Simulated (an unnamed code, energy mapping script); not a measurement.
**CrI2 monolayer: energy mapping under LDA+U (1.75 eV)**

Wanted: the magnetic order of CrI2 monolayer, its couplings and an estimate of its ordering temperature, by LDA+U (1.75 eV).

Method: LDA with U = 1.75 eV on Cr d, ortho-atomic projectors; plane waves, U on orthogonalised atomic orbitals unless named otherwise, collinear spin, no spin–orbit coupling, in the unnamed code.

Report form: the programs' logs are mostly left out.

## 1. The starting structure

The cell holds 3 atoms: 1 Cr and 2 I. Its edges and angles: a = 4.101 Å, b = 4.101 Å, c = 18.259 Å, α = 90.0°, β = 90.0°, γ = 120.0°. It derives from CrI2. one layer cut from the bulk crystal, unrelaxed, 15 A of vacuum. Vacuum lies along c.

The cell comes from a database of computed structures, and need not be the one that the compound takes in experiment.

The U corrects the self-interaction that lets semilocal functionals spread d and f electrons too far. Its value here is typed, not computed.

## 2. Seed run in the crystal's own cell

A corrected shell can settle in several orbital fillings. One parallel run, with an occupation width a fifth wider than the orders use, therefore is to supply the occupation matrices. All orders start from them.

Input file input.yaml:

```yaml
crystal:
  lattice:
    - [4.101191736, 0.0, 0.0]
    - [-2.050595868, 3.551736229, 0.0]
    - [0.0, 0.0, 18.25888]
  atoms:
    - { symbol: Cr, position: [0.666667, 0.333333, 0.500291], spin: 3.0 }
    - { symbol: I, position: [3.33e-07, 0.999999667, 0.410759] }
    - { symbol: I, position: [0.333333667, 0.666666333, 0.589241] }
magnetization:
  spin_polarized: true
kpoints:
  mp_grid: { grid: [9, 9, 1] }
hamiltonian:
  xc: lda
  hubbard:
    sites: [{ species: Cr, l: d, u_eff: 1.75 }]
    projectors: ortho-atomic
scf:
  occupations: { method: fermi_dirac, width: 0.06 }
output:
  eigenvalues: true
```

Started as:

```
> dft run input.yaml --threads 4 --pin off --max-ram 8192MiB --backend cpu --events-out ev --progress --plain --runs-dir out
```

The job ended after 31 s (4 threads of Arm Neoverse V2, shared host; peak memory 1.1 GiB).

This step gave:

| Item | Value |
| --- | --- |
| final state | ferromagnetic |
| electrons in the corrected shells | 4.821 e |
| largest moment | 3.807 μB |

## 3. Order 1: parallel, cell A of 6 atoms

The parallel order is the zero of energy for this cell and mesh.

Input file input.yaml:

```yaml
crystal:
  lattice:
    - [4.101191736, 0.0, 0.0]
    - [-4.101191736, 7.103472458, 0.0]
    - [0.0, 0.0, 18.25888]
  atoms:
    - { symbol: Cr, position: [0.666667, 0.1666665, 0.500291], spin: 3.0 }
    - { symbol: Cr, position: [0.666667, 0.6666665, 0.500291], spin: 3.0 }
    - { symbol: I, position: [3.33e-07, 0.499999834, 0.410759] }
    - { symbol: I, position: [3.33e-07, 0.999999834, 0.410759] }
    - { symbol: I, position: [0.333333667, 0.333333166, 0.589241] }
    - { symbol: I, position: [0.333333667, 0.833333166, 0.589241] }
magnetization:
  spin_polarized: true
kpoints:
  mp_grid: { grid: [10, 5, 1] }
hamiltonian:
  xc: lda
  hubbard:
    sites:
      - { species: Cr, l: d, u_eff: 1.75 }
      - { site: 0, l: d, u_eff: 1.75, starting_ns: [{ spin: up, occupation_matrix: cr1_major }, { spin: down, occupation_matrix: cr1_minor }] }
      - { site: 1, l: d, u_eff: 1.75, starting_ns: [{ spin: up, occupation_matrix: cr1_major }, { spin: down, occupation_matrix: cr1_minor }] }
    projectors: ortho-atomic
    occupation_matrices:
      cr1_major:
        matrix:
          - [0.991, 0.0, 0.0, 0.0, 0.0]
          - [0.0, 0.82, 0.0, 0.0, 0.118]
          - [0.0, 0.0, 0.82, 0.118, 0.0]
          - [0.0, 0.0, 0.118, 0.91, 0.0]
          - [0.0, 0.118, 0.0, 0.0, 0.91]
      cr1_minor:
        matrix:
          - [0.034, 0.0, 0.0, 0.0, 0.0]
          - [0.0, 0.099, 0.0, 0.0, -0.047]
          - [0.0, 0.0, 0.099, -0.047, 0.0]
          - [0.0, 0.0, -0.047, 0.068, 0.0]
          - [0.0, -0.047, 0.0, 0.0, 0.068]
scf:
  occupations: { method: fermi_dirac, width: 0.05 }
output:
  eigenvalues: true
```

Wall time 44 s (4 threads); peak memory 1.6 GiB; 2.8 min of CPU time.

Spin moment in the sphere by atom:

| atom | spin moment in the sphere (μB) |
| --- | --- |
| Cr1 | 3.81 |
| Cr2 | 3.81 |
| I3 | -0.08 |
| I4 | -0.08 |
| I5 | -0.08 |
| I6 | -0.08 |

The run ends ferromagnetic.

## 4. Run 2 (compensated +−; cell A, 6 atoms)

This order reverses 4 of the 6 neighbours at 4.10 Å and 4 of the 6 neighbours at 7.10 Å, counted for an average magnetic atom.

input.yaml: that of step 3 with these lines changed.

```diff
@@ -7,3 +7,3 @@
     - { symbol: Cr, position: [0.666667, 0.1666665, 0.500291], spin: 3.0 }
-    - { symbol: Cr, position: [0.666667, 0.6666665, 0.500291], spin: 3.0 }
+    - { symbol: Cr, position: [0.666667, 0.6666665, 0.500291], spin: -3.0 }
     - { symbol: I, position: [3.33e-07, 0.499999834, 0.410759] }
@@ -22,3 +22,3 @@
       - { site: 0, l: d, u_eff: 1.75, starting_ns: [{ spin: up, occupation_matrix: cr1_major }, { spin: down, occupation_matrix: cr1_minor }] }
-      - { site: 1, l: d, u_eff: 1.75, starting_ns: [{ spin: up, occupation_matrix: cr1_major }, { spin: down, occupation_matrix: cr1_minor }] }
+      - { site: 1, l: d, u_eff: 1.75, starting_ns: [{ spin: up, occupation_matrix: cr1_minor }, { spin: down, occupation_matrix: cr1_major }] }
     projectors: ortho-atomic
```

It took 30 s on 4 threads; peak memory 1.5 GiB; 1.9 min of CPU time.

Spin moment in the sphere by atom:

| atom | spin moment in the sphere (μB) |
| --- | --- |
| Cr1 | 3.77 |
| Cr2 | -3.77 |
| I3 | 0.01 |
| I4 | -0.01 |
| I5 | -0.01 |
| I6 | 0.01 |

The run ends antiferromagnetic, 11.37 meV a magnetic atom above the parallel order of its cell, a difference that unlike orbital or electronic states can set, not exchange alone (energies taken at zero occupation width, not the printed F).

## 5. Order 3: parallel, cell B of 9 atoms

A new cell needs its own zero of energy.

Input file input.yaml:

```yaml
crystal:
  lattice:
    - [0.0, 7.103472458, 0.0]
    - [-6.151787604, 10.655208687, 0.0]
    - [0.0, 0.0, 18.25888]
  atoms:
    - { symbol: Cr, position: [0.666667, 0.666666333, 0.500291], spin: 3.0 }
    - { symbol: Cr, position: [0.666667, 0.999999667, 0.500291], spin: 3.0 }
    - { symbol: Cr, position: [0.666667, 0.333333, 0.500291], spin: 3.0 }
    - { symbol: I, position: [3.33e-07, 0.333333, 0.410759] }
    - { symbol: I, position: [3.33e-07, 0.666666334, 0.410759] }
    - { symbol: I, position: [3.33e-07, 0.999999667, 0.410759] }
    - { symbol: I, position: [0.333333667, 0.999999666, 0.589241] }
    - { symbol: I, position: [0.333333667, 0.333333, 0.589241] }
    - { symbol: I, position: [0.333333667, 0.666666333, 0.589241] }
magnetization:
  spin_polarized: true
kpoints:
  mp_grid: { grid: [9, 9, 1] }
hamiltonian:
  xc: lda
  hubbard:
    sites:
      - { species: Cr, l: d, u_eff: 1.75 }
      - { site: 0, l: d, u_eff: 1.75, starting_ns: [{ spin: up, occupation_matrix: cr1_major }, { spin: down, occupation_matrix: cr1_minor }] }
      - { site: 1, l: d, u_eff: 1.75, starting_ns: [{ spin: up, occupation_matrix: cr1_major }, { spin: down, occupation_matrix: cr1_minor }] }
      - { site: 2, l: d, u_eff: 1.75, starting_ns: [{ spin: up, occupation_matrix: cr1_major }, { spin: down, occupation_matrix: cr1_minor }] }
    projectors: ortho-atomic
    occupation_matrices:
      cr1_major:
        matrix:
          - [0.991, 0.0, 0.0, 0.0, 0.0]
          - [0.0, 0.82, 0.0, 0.0, 0.118]
          - [0.0, 0.0, 0.82, 0.118, 0.0]
          - [0.0, 0.0, 0.118, 0.91, 0.0]
          - [0.0, 0.118, 0.0, 0.0, 0.91]
      cr1_minor:
        matrix:
          - [0.034, 0.0, 0.0, 0.0, 0.0]
          - [0.0, 0.099, 0.0, 0.0, -0.047]
          - [0.0, 0.0, 0.099, -0.047, 0.0]
          - [0.0, 0.0, -0.047, 0.068, 0.0]
          - [0.0, -0.047, 0.0, 0.0, 0.068]
scf:
  occupations: { method: fermi_dirac, width: 0.05 }
output:
  eigenvalues: true
```

Elapsed: 86 s, on 4 threads; peak memory 2.7 GiB; 5.4 min of CPU time.

The run ends ferromagnetic. For each magnetic atom its energy differs from the parallel run of the first cell by -2.72 meV, an error that one common reference would have brought in.

## 6. Run 4 (uncompensated ++−; cell B, 9 atoms)

This order reverses 4 of the 6 neighbours at 4.10 Å and 0 of the 6 neighbours at 7.10 Å, counted for an average magnetic atom.

input.yaml: that of step 5 with these lines changed.

```diff
@@ -8,3 +8,3 @@
     - { symbol: Cr, position: [0.666667, 0.999999667, 0.500291], spin: 3.0 }
-    - { symbol: Cr, position: [0.666667, 0.333333, 0.500291], spin: 3.0 }
+    - { symbol: Cr, position: [0.666667, 0.333333, 0.500291], spin: -3.0 }
     - { symbol: I, position: [3.33e-07, 0.333333, 0.410759] }
@@ -26,3 +26,3 @@
       - { site: 1, l: d, u_eff: 1.75, starting_ns: [{ spin: up, occupation_matrix: cr1_major }, { spin: down, occupation_matrix: cr1_minor }] }
-      - { site: 2, l: d, u_eff: 1.75, starting_ns: [{ spin: up, occupation_matrix: cr1_major }, { spin: down, occupation_matrix: cr1_minor }] }
+      - { site: 2, l: d, u_eff: 1.75, starting_ns: [{ spin: up, occupation_matrix: cr1_minor }, { spin: down, occupation_matrix: cr1_major }] }
     projectors: ortho-atomic
```

The job ended after 3.3 min (4 threads; peak memory 2.7 GiB).

The run ends ferrimagnetic, 63.60 meV a magnetic atom above the parallel order of its cell, a difference that unlike orbital or electronic states can set, not exchange alone (energies taken at zero occupation width, not the printed F).

## 7. Run 5 (parallel; cell C, 9 atoms)

The parallel order again, as the reference for this cell.

This run holds the same structure in another cell (a 7.103 → 4.101 Å, γ 30.0 → 120.0°).

Input file input.yaml:

```yaml
crystal:
  lattice:
    - [4.101191736, 0.0, 0.0]
    - [-6.151787604, 10.655208687, 0.0]
    - [0.0, 0.0, 18.25888]
  atoms:
    - { symbol: Cr, position: [0.666667, 0.111111, 0.500291], spin: 3.0 }
    - { symbol: Cr, position: [0.666667, 0.444444333, 0.500291], spin: 3.0 }
    - { symbol: Cr, position: [0.666667, 0.777777667, 0.500291], spin: 3.0 }
    - { symbol: I, position: [3.33e-07, 0.333333222, 0.410759] }
    - { symbol: I, position: [3.33e-07, 0.666666556, 0.410759] }
    - { symbol: I, position: [3.33e-07, 0.999999889, 0.410759] }
    - { symbol: I, position: [0.333333667, 0.222222111, 0.589241] }
    - { symbol: I, position: [0.333333667, 0.555555444, 0.589241] }
    - { symbol: I, position: [0.333333667, 0.888888778, 0.589241] }
magnetization:
  spin_polarized: true
kpoints:
  mp_grid: { grid: [9, 3, 1] }
hamiltonian:
  xc: lda
  hubbard:
    sites:
      - { species: Cr, l: d, u_eff: 1.75 }
      - { site: 0, l: d, u_eff: 1.75, starting_ns: [{ spin: up, occupation_matrix: cr1_major }, { spin: down, occupation_matrix: cr1_minor }] }
      - { site: 1, l: d, u_eff: 1.75, starting_ns: [{ spin: up, occupation_matrix: cr1_major }, { spin: down, occupation_matrix: cr1_minor }] }
      - { site: 2, l: d, u_eff: 1.75, starting_ns: [{ spin: up, occupation_matrix: cr1_major }, { spin: down, occupation_matrix: cr1_minor }] }
    projectors: ortho-atomic
    occupation_matrices:
      cr1_major:
        matrix:
          - [0.991, 0.0, 0.0, 0.0, 0.0]
          - [0.0, 0.82, 0.0, 0.0, 0.118]
          - [0.0, 0.0, 0.82, 0.118, 0.0]
          - [0.0, 0.0, 0.118, 0.91, 0.0]
          - [0.0, 0.118, 0.0, 0.0, 0.91]
      cr1_minor:
        matrix:
          - [0.034, 0.0, 0.0, 0.0, 0.0]
          - [0.0, 0.099, 0.0, 0.0, -0.047]
          - [0.0, 0.0, 0.099, -0.047, 0.0]
          - [0.0, 0.0, -0.047, 0.068, 0.0]
          - [0.0, -0.047, 0.0, 0.0, 0.068]
scf:
  occupations: { method: fermi_dirac, width: 0.05 }
output:
  eigenvalues: true
```

Wall time 68 s (4 threads); peak memory 2.4 GiB.

The run ends ferromagnetic. For each magnetic atom its energy differs from the parallel run of the first cell by 0.28 meV, an error that one common reference would have brought in.

## 8. Order 6: uncompensated ++−, cell C of 9 atoms

This order reverses 2.67 of the 6 neighbours at 4.10 Å and 4 of the 6 neighbours at 7.10 Å, counted for an average magnetic atom.

input.yaml: that of step 7 with these lines changed.

```diff
@@ -8,3 +8,3 @@
     - { symbol: Cr, position: [0.666667, 0.444444333, 0.500291], spin: 3.0 }
-    - { symbol: Cr, position: [0.666667, 0.777777667, 0.500291], spin: 3.0 }
+    - { symbol: Cr, position: [0.666667, 0.777777667, 0.500291], spin: -3.0 }
     - { symbol: I, position: [3.33e-07, 0.333333222, 0.410759] }
@@ -26,3 +26,3 @@
       - { site: 1, l: d, u_eff: 1.75, starting_ns: [{ spin: up, occupation_matrix: cr1_major }, { spin: down, occupation_matrix: cr1_minor }] }
-      - { site: 2, l: d, u_eff: 1.75, starting_ns: [{ spin: up, occupation_matrix: cr1_major }, { spin: down, occupation_matrix: cr1_minor }] }
+      - { site: 2, l: d, u_eff: 1.75, starting_ns: [{ spin: up, occupation_matrix: cr1_minor }, { spin: down, occupation_matrix: cr1_major }] }
     projectors: ortho-atomic
```

Wall time 2.6 min (4 threads); peak memory 2.4 GiB.

The run ends ferrimagnetic, 33.71 meV a magnetic atom above the parallel order of its cell, a difference that unlike orbital or electronic states can set, not exchange alone (energies taken at zero occupation width, not the printed F).

## 9. Parallel start in cell D (12 atoms)

Input file input.yaml:

```yaml
crystal:
  lattice:
    - [0.0, 7.103472458, 0.0]
    - [-8.202383472, 14.206944916, 0.0]
    - [0.0, 0.0, 18.25888]
  atoms:
    - { symbol: Cr, position: [0.666667, 0.74999975, 0.500291], spin: 3.0 }
    - { symbol: Cr, position: [0.666667, 0.99999975, 0.500291], spin: 3.0 }
    - { symbol: Cr, position: [0.666667, 0.24999975, 0.500291], spin: 3.0 }
    - { symbol: Cr, position: [0.666667, 0.49999975, 0.500291], spin: 3.0 }
    - { symbol: I, position: [3.33e-07, 0.24999975, 0.410759] }
    - { symbol: I, position: [3.33e-07, 0.49999975, 0.410759] }
    - { symbol: I, position: [3.33e-07, 0.74999975, 0.410759] }
    - { symbol: I, position: [3.33e-07, 0.99999975, 0.410759] }
    - { symbol: I, position: [0.333333667, 0.99999975, 0.589241] }
    - { symbol: I, position: [0.333333667, 0.24999975, 0.589241] }
    - { symbol: I, position: [0.333333667, 0.49999975, 0.589241] }
    - { symbol: I, position: [0.333333667, 0.74999975, 0.589241] }
magnetization:
  spin_polarized: true
kpoints:
  mp_grid: { grid: [10, 5, 1] }
hamiltonian:
  xc: lda
  hubbard:
    sites:
      - { species: Cr, l: d, u_eff: 1.75 }
      - { site: 0, l: d, u_eff: 1.75, starting_ns: [{ spin: up, occupation_matrix: cr1_major }, { spin: down, occupation_matrix: cr1_minor }] }
      - { site: 1, l: d, u_eff: 1.75, starting_ns: [{ spin: up, occupation_matrix: cr1_major }, { spin: down, occupation_matrix: cr1_minor }] }
      - { site: 2, l: d, u_eff: 1.75, starting_ns: [{ spin: up, occupation_matrix: cr1_major }, { spin: down, occupation_matrix: cr1_minor }] }
      - { site: 3, l: d, u_eff: 1.75, starting_ns: [{ spin: up, occupation_matrix: cr1_major }, { spin: down, occupation_matrix: cr1_minor }] }
    projectors: ortho-atomic
    occupation_matrices:
      cr1_major:
        matrix:
          - [0.991, 0.0, 0.0, 0.0, 0.0]
          - [0.0, 0.82, 0.0, 0.0, 0.118]
          - [0.0, 0.0, 0.82, 0.118, 0.0]
          - [0.0, 0.0, 0.118, 0.91, 0.0]
          - [0.0, 0.118, 0.0, 0.0, 0.91]
      cr1_minor:
        matrix:
          - [0.034, 0.0, 0.0, 0.0, 0.0]
          - [0.0, 0.099, 0.0, 0.0, -0.047]
          - [0.0, 0.0, 0.099, -0.047, 0.0]
          - [0.0, 0.0, -0.047, 0.068, 0.0]
          - [0.0, -0.047, 0.0, 0.0, 0.068]
scf:
  occupations: { method: fermi_dirac, width: 0.05 }
output:
  eigenvalues: true
```

It took 5.3 min on 4 threads; peak memory 5.3 GiB; 20 min of CPU time.

The run ends ferromagnetic. For each magnetic atom its energy differs from the parallel run of the first cell by -1.86 meV, an error that one common reference would have brought in.

## 10. Run 8 (compensated ++−−; cell D, 12 atoms)

Reversing part of the moments probes the couplings between the two sets.

input.yaml: that of step 9 with these lines changed.

```diff
@@ -8,4 +8,4 @@
     - { symbol: Cr, position: [0.666667, 0.99999975, 0.500291], spin: 3.0 }
-    - { symbol: Cr, position: [0.666667, 0.24999975, 0.500291], spin: 3.0 }
-    - { symbol: Cr, position: [0.666667, 0.49999975, 0.500291], spin: 3.0 }
+    - { symbol: Cr, position: [0.666667, 0.24999975, 0.500291], spin: -3.0 }
+    - { symbol: Cr, position: [0.666667, 0.49999975, 0.500291], spin: -3.0 }
     - { symbol: I, position: [3.33e-07, 0.24999975, 0.410759] }
@@ -29,4 +29,4 @@
       - { site: 1, l: d, u_eff: 1.75, starting_ns: [{ spin: up, occupation_matrix: cr1_major }, { spin: down, occupation_matrix: cr1_minor }] }
-      - { site: 2, l: d, u_eff: 1.75, starting_ns: [{ spin: up, occupation_matrix: cr1_major }, { spin: down, occupation_matrix: cr1_minor }] }
-      - { site: 3, l: d, u_eff: 1.75, starting_ns: [{ spin: up, occupation_matrix: cr1_major }, { spin: down, occupation_matrix: cr1_minor }] }
+      - { site: 2, l: d, u_eff: 1.75, starting_ns: [{ spin: up, occupation_matrix: cr1_minor }, { spin: down, occupation_matrix: cr1_major }] }
+      - { site: 3, l: d, u_eff: 1.75, starting_ns: [{ spin: up, occupation_matrix: cr1_minor }, { spin: down, occupation_matrix: cr1_major }] }
     projectors: ortho-atomic
```

Wall time 9.9 min (4 threads); peak memory 6.3 GiB.

The run was stopped unfinished when the time set aside for it ran out, so what it printed is not taken as a result.

## 11. The fit

Each energy difference is a sum of couplings weighted by the pairs that the order reverses. A few near shells are fitted to the differences by least squares. Energies are those extrapolated to zero occupation width, not the free energies F.

Energies from the parallel order of the same cell:

| order | atoms | energy (meV a magnetic atom) | moments (μB) | moments kept as typed | opposed neighbours at 4.10, 7.10 Å |
| --- | --- | --- | --- | --- | --- |
| parallel in cell A | 6 | 0.00 | 3.81 | yes | 0, 0 |
| compensated +− in cell A | 6 | 11.37 | 3.77 | yes | 4, 4 |
| parallel in cell B | 9 | 0.00 | 3.81 | yes | 0, 0 |
| uncompensated ++− in cell B | 9 | 63.60 | 3.76 to 3.78 | yes | 4, 0 |
| parallel in cell C | 9 | 0.00 | 3.81 | yes | 0, 0 |
| uncompensated ++− in cell C | 9 | 33.71 | 3.74 to 3.78 | yes | 2.67, 4 |
| parallel in cell D | 12 | 0.00 | 3.81 | yes | 0, 0 |

Couplings from the energies, with E = −Σ J e·e over ordered pairs:

| pair | distance (Å) | neighbours | J (meV) |
| --- | --- | --- | --- |
| Cr–Cr | 4.10 | 6 | 7.09 |
| Cr–Cr | 7.10 | 6 | -3.09 |

## 12. What came out

```json
{
 "couplings": "not to be trusted"
}
```

**Reading.** Between the runs the occupations of the corrected shell change by more than 0.2 electrons in one orbital, or the parallel runs differ in their moments. Whether a run was caught in another orbital state or the shell answers to the reversal itself, the energy differences hold more than the exchange of fixed moments, so a Heisenberg reading is in doubt.

[Logs and program files are shortened in this print: banners, set-up blocks, solver, clock and traceback lines can be left out without a mark of their own.]

[Logs are printed without paths, hosts, clocks, repeated set-up lines and the standing remarks that a program may print on its own settings, such as how far it seeks lower states.]

[Hosts, paths, dates, database ids (printed as entryN), source tags and the programs' standing remarks are cut or masked in the printed files.]

[Where a cell is said to come from a database of computed structures, the database is the Materials Project.]
